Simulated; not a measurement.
# CrO2: which magnetic order is lowest, part 2 of 2

A self-consistent run ends on one state, which hangs on the start. Several orders of CrO2 are therefore started and their energies compared.

Plane-wave spin-polarised DFT; first run at PBE with U = 3.5 eV on Cr d; each input names its own settings.

So far, largest site moment (μB): step 2 (start 1: ferro ++) 1.98; step 3 (order 2, typed as antiferro q=(0,1/2,1/2) +−+−) 1.80; step 4 (run 3 (antiferro q=(1/2,1/2,1/2) +−+−)) 1.81; step 5 (start 4: antiferro q=(0,1/2,0) +−+−) 1.90.

**6. Run 5 (antiferro +−)**

Level of this step: PBE with U = 3.5 eV on Cr d; plane-wave spin-polarised DFT, collinear, PAW, self-consistent single point; PAW set soft_1.

To compare like with like, the orbital state of the lowest run so far is carried over.

Contents of input.yaml:

```yaml
crystal:
  lattice:
    - [4.421, 0.0, 0.0]
    - [0.0, 4.421, 0.0]
    - [0.0, 0.0, 2.917]
  atoms:
    - { symbol: Cr, position: [0.0, 0.0, 0.0], spin: 3.0 }
    - { symbol: Cr, position: [0.5, 0.5, 0.5], spin: -3.0 }
    - { symbol: O, position: [0.301, 0.301, 0.0] }
    - { symbol: O, position: [0.199, 0.801, 0.5] }
    - { symbol: O, position: [0.699, 0.699, 0.0] }
    - { symbol: O, position: [0.801, 0.199, 0.5] }
magnetization:
  spin_polarized: true
kpoints:
  mp_grid: { grid: [8, 8, 8] }
hamiltonian:
  xc: pbe
  hubbard:
    occupation_matrices:
      a0_more:
        matrix:
          - [0.8135, 0.0, 0.0, 0.0, 0.2506]
          - [0.0, 0.6437, 0.24, 0.0, 0.0]
          - [0.0, 0.24, 0.6437, 0.0, 0.0]
          - [0.0, 0.0, 0.0, 0.6902, 0.0]
          - [0.2506, 0.0, 0.0, 0.0, 0.6011]
      a0_less:
        matrix:
          - [0.1511, 0.0, 0.0, 0.0, -0.0978]
          - [0.0, 0.2087, -0.0891, 0.0, 0.0]
          - [0.0, -0.0891, 0.2087, 0.0, 0.0]
          - [0.0, 0.0, 0.0, 0.1313, 0.0]
          - [-0.0978, 0.0, 0.0, 0.0, 0.2393]
      a1_more:
        matrix:
          - [0.8135, 0.0, 0.0, 0.0, -0.2506]
          - [0.0, 0.6437, -0.24, 0.0, 0.0]
          - [0.0, -0.24, 0.6437, 0.0, 0.0]
          - [0.0, 0.0, 0.0, 0.6902, 0.0]
          - [-0.2506, 0.0, 0.0, 0.0, 0.6011]
      a1_less:
        matrix:
          - [0.1511, 0.0, 0.0, 0.0, 0.0978]
          - [0.0, 0.2087, 0.0891, 0.0, 0.0]
          - [0.0, 0.0891, 0.2087, 0.0, 0.0]
          - [0.0, 0.0, 0.0, 0.1313, 0.0]
          - [0.0978, 0.0, 0.0, 0.0, 0.2393]
    sites:
      - { site: 0, l: d, u_eff: 3.5, starting_ns: [{ spin: up, occupation_matrix: a0_more }, { spin: down, occupation_matrix: a0_less }] }
      - { site: 1, l: d, u_eff: 3.5, starting_ns: [{ spin: up, occupation_matrix: a1_less }, { spin: down, occupation_matrix: a1_more }] }
    projectors: ortho-atomic
  pseudopotentials: { kind: paw, paw: { folder: soft_1 } }
scf:
  occupations: { method: fermi_dirac, width: 0.05 }
  lower_state_search: "off"
checkpoint:
  write: ground.run
  compress: false
  write_wavefunctions: false
  write_every: 100000
```

Started as:

```bash
> dft run input.yaml --threads 4 --pin off --max-ram 15360MiB --backend cpu --events-out ev --progress --plain --runs-dir out
```

Numbers of over 12 decimals in the logs are rounded to 6 here.

Log:

```text
[...]
Crystal: 6 atoms, lattice volume = 57.013 Å³
Basis set: ecut = 420 eV, 1121 PW (Γ)
Bands: 35, of which v1, the nominal top of the filled ones, is band 26 counted from 1 (25 counted from 0)
Symmetry: 8 space group operations
[...]
k-points: 105 of 512
[...]
Starting moments: Σ|m| = 6 μB on 2 of 6 sites
[...]
Free energy (F): -9020.448142 eV
[...]
Internal energy: -9020.437652 eV  (E = F + TS)
E sigma→0 (E₀):  -9020.442897 eV
Entropy (-TS):   -0.010490 eV (-1.748 meV/atom)
Fermi energy:    10.393378 eV
[...]
--- Specified on-site occupations, and those of the state reported ---
  electrons in the specified blocks: 8.6626 specified, 8.5795 found
[...]
Occupation matrices written to <dir>
[key lines of the parts left out:]
SCF converged after 18 iterations
Magnetization: 0.0000 μB (26.0000 up, 26.0000 down)
```

Wall time 8.6 s (4 threads of Arm Neoverse V2, shared host); peak memory 0.6 GiB.

The run ends antiferromagnetic, with moments up to 1.71 μB, 92.0 meV an atom above the first run in free energy.

**7. Order 6, typed as antiferro q=(1/2,1/2,0) +−+−**

To compare like with like, the orbital state of the lowest run so far is carried over.

The cell is doubled to 12 atoms to hold this order.

input.yaml: that of step 6 with these lines changed.

```diff
@@ -2,4 +2,4 @@
   lattice:
-    - [4.421, 0.0, 0.0]
-    - [0.0, 4.421, 0.0]
+    - [8.842, 0.0, 0.0]
+    - [4.421, 4.421, 0.0]
     - [0.0, 0.0, 2.917]
@@ -7,6 +7,12 @@
     - { symbol: Cr, position: [0.0, 0.0, 0.0], spin: 3.0 }
+    - { symbol: Cr, position: [0.5, 0.0, 0.0], spin: -3.0 }
+    - { symbol: Cr, position: [0.0, 0.5, 0.5], spin: 3.0 }
     - { symbol: Cr, position: [0.5, 0.5, 0.5], spin: -3.0 }
-    - { symbol: O, position: [0.301, 0.301, 0.0] }
+    - { symbol: O, position: [0.0, 0.301, 0.0] }
+    - { symbol: O, position: [0.5, 0.301, 0.0] }
+    - { symbol: O, position: [0.699, 0.801, 0.5] }
     - { symbol: O, position: [0.199, 0.801, 0.5] }
-    - { symbol: O, position: [0.699, 0.699, 0.0] }
+    - { symbol: O, position: [0.0, 0.699, 0.0] }
+    - { symbol: O, position: [0.5, 0.699, 0.0] }
+    - { symbol: O, position: [0.301, 0.199, 0.5] }
     - { symbol: O, position: [0.801, 0.199, 0.5] }
@@ -15,3 +21,3 @@
 kpoints:
-  mp_grid: { grid: [8, 8, 8] }
+  mp_grid: { grid: [4, 8, 8] }
 hamiltonian:
@@ -50,3 +56,5 @@
       - { site: 0, l: d, u_eff: 3.5, starting_ns: [{ spin: up, occupation_matrix: a0_more }, { spin: down, occupation_matrix: a0_less }] }
-      - { site: 1, l: d, u_eff: 3.5, starting_ns: [{ spin: up, occupation_matrix: a1_less }, { spin: down, occupation_matrix: a1_more }] }
+      - { site: 1, l: d, u_eff: 3.5, starting_ns: [{ spin: up, occupation_matrix: a0_less }, { spin: down, occupation_matrix: a0_more }] }
+      - { site: 2, l: d, u_eff: 3.5, starting_ns: [{ spin: up, occupation_matrix: a1_more }, { spin: down, occupation_matrix: a1_less }] }
+      - { site: 3, l: d, u_eff: 3.5, starting_ns: [{ spin: up, occupation_matrix: a1_less }, { spin: down, occupation_matrix: a1_more }] }
     projectors: ortho-atomic
```

Log:

```text
[...]
Crystal: 12 atoms, lattice volume = 114.027 Å³
Basis set: ecut = 420 eV, 2245 PW (Γ)
Bands: 70, of which v1, the nominal top of the filled ones, is band 52 counted from 1 (51 counted from 0)
Symmetry: 8 space group operations
[...]
k-points: 65 of 256
[...]
Starting moments: Σ|m| = 12 μB on 4 of 12 sites
[...]
Free energy (F): -18041.215758 eV
[...]
Internal energy: -18041.195987 eV  (E = F + TS)
E sigma→0 (E₀):  -18041.205872 eV
Entropy (-TS):   -0.019771 eV (-1.648 meV/atom)
Fermi energy:    10.280029 eV
[...]
--- Specified on-site occupations, and those of the state reported ---
  electrons in the specified blocks: 17.3252 specified, 17.2148 found
[...]
Occupation matrices written to <dir>
[key lines of the parts left out:]
SCF converged after 21 iterations
Magnetization: 0.0000 μB (52.0000 up, 52.0000 down)
```

Run time: 18 s. Hardware: 4 threads; peak memory 1.1 GiB; 69 s of CPU time.

The run ends antiferromagnetic, with moments up to 1.89 μB, 65.4 meV an atom above the first run in free energy.

**8. The states side by side**

Lowest of the starts tried; no proof of the ground state. Ranking, by row:

```tsv
typed order	final state	order kept	energy over the lowest (meV an atom)	energy (meV a magnetic atom)	largest moment (μB)	net moment (μB a cell)	atoms
ferro ++	ferromagnetic	yes	0	0	1.983	4	6
antiferro q=(0,1/2,0) +-+-	antiferromagnetic	yes	44.6	133.8	1.899	0	12
antiferro q=(1/2,1/2,0) +-+-	antiferromagnetic	yes	65.41	196.2	1.892	0	12
antiferro q=(1/2,1/2,1/2) +-+-	antiferromagnetic	yes	66.7	200.1	1.806	0	12
antiferro q=(0,1/2,1/2) +-+-	antiferromagnetic	yes	68.21	204.6	1.802	0	12
antiferro +-	antiferromagnetic	yes	92.03	276.1	1.713	0	6
```

**9. Check by the couplings**

Couplings from a run on the lowest state (constrained moments), the nearest shells, then any above a tenth of the largest J:

```tsv
pair	distance (Å)	mean J (meV)	range within the shell (meV)
Cr–Cr	2.92	17.6	0
Cr–Cr	3.45	14.4	0
Cr–Cr	4.42	1.45	0
Cr–Cr	5.30	0.837	0
Cr–Cr	5.38	-0.139	0
Cr–Cr	5.83	-0.501	0
Cr–Cr	6.25	-0.729	0.27
Cr–Cr	6.90	-0.00156	0
```

With E = −Σ J e·e over ordered pairs, summed pair by pair out to 10.68 Å, the orders cost (meV a magnetic atom):

```tsv
typed order	self-consistent	from the couplings
ferro ++	0.0	0.0
antiferro q=(0,1/2,0) +-+-	133.8	122.1
antiferro q=(1/2,1/2,0) +-+-	196.2	139.2
antiferro q=(1/2,1/2,1/2) +-+-	200.1	196.1
antiferro q=(0,1/2,1/2) +-+-	204.6	192.4
antiferro +-	276.1	228.5
```

**10. Results**

```
lowest state found                : ferromagnetic (typed ferro ++)
largest site moment in that state : 1.98 μB
net moment a cell in that state   : 4 μB
next state                        : antiferromagnetic, 134 meV a magnetic atom higher
```

What this shows: Of the runs that finished, the ferromagnetic state from the start «ferro ++» lies lowest, with moments up to 1.98 μB, 134 meV a magnetic atom below the next, an antiferromagnetic state. The couplings rank the orders otherwise than the self-consistent runs; why was not tested.

To bear in mind: Only free energies at a smearing of 0.05 eV are compared; with states at the Fermi level the differences shift at zero width. Only 6 distinct end states were reached, which is no proof of the ground state: further patterns and wavevectors are not in the ranking. The cell is a database entry; whether it is the phase that this substance takes at low temperature was not checked, so the results belong to this structure alone. This state has no gap, for one spin at least. Whether the real crystal is a metal was not checked: correlation or a distortion that this level or cell lacks can open a gap in such compounds, and a U can create order in a metal.

[Logs and program files are shortened in this print: banners, set-up blocks, solver, clock and traceback lines can be left out without a mark of their own.]

[Logs are printed without paths, hosts, clocks, repeated set-up lines and the standing remarks that a program may print on its own settings, such as how far it seeks lower states.]

[Hosts, paths, dates, database ids (printed as entryN), source tags and the programs' standing remarks are cut or masked in the printed files.]

[Where a cell is said to come from a database of computed structures, the database is the Materials Project.]
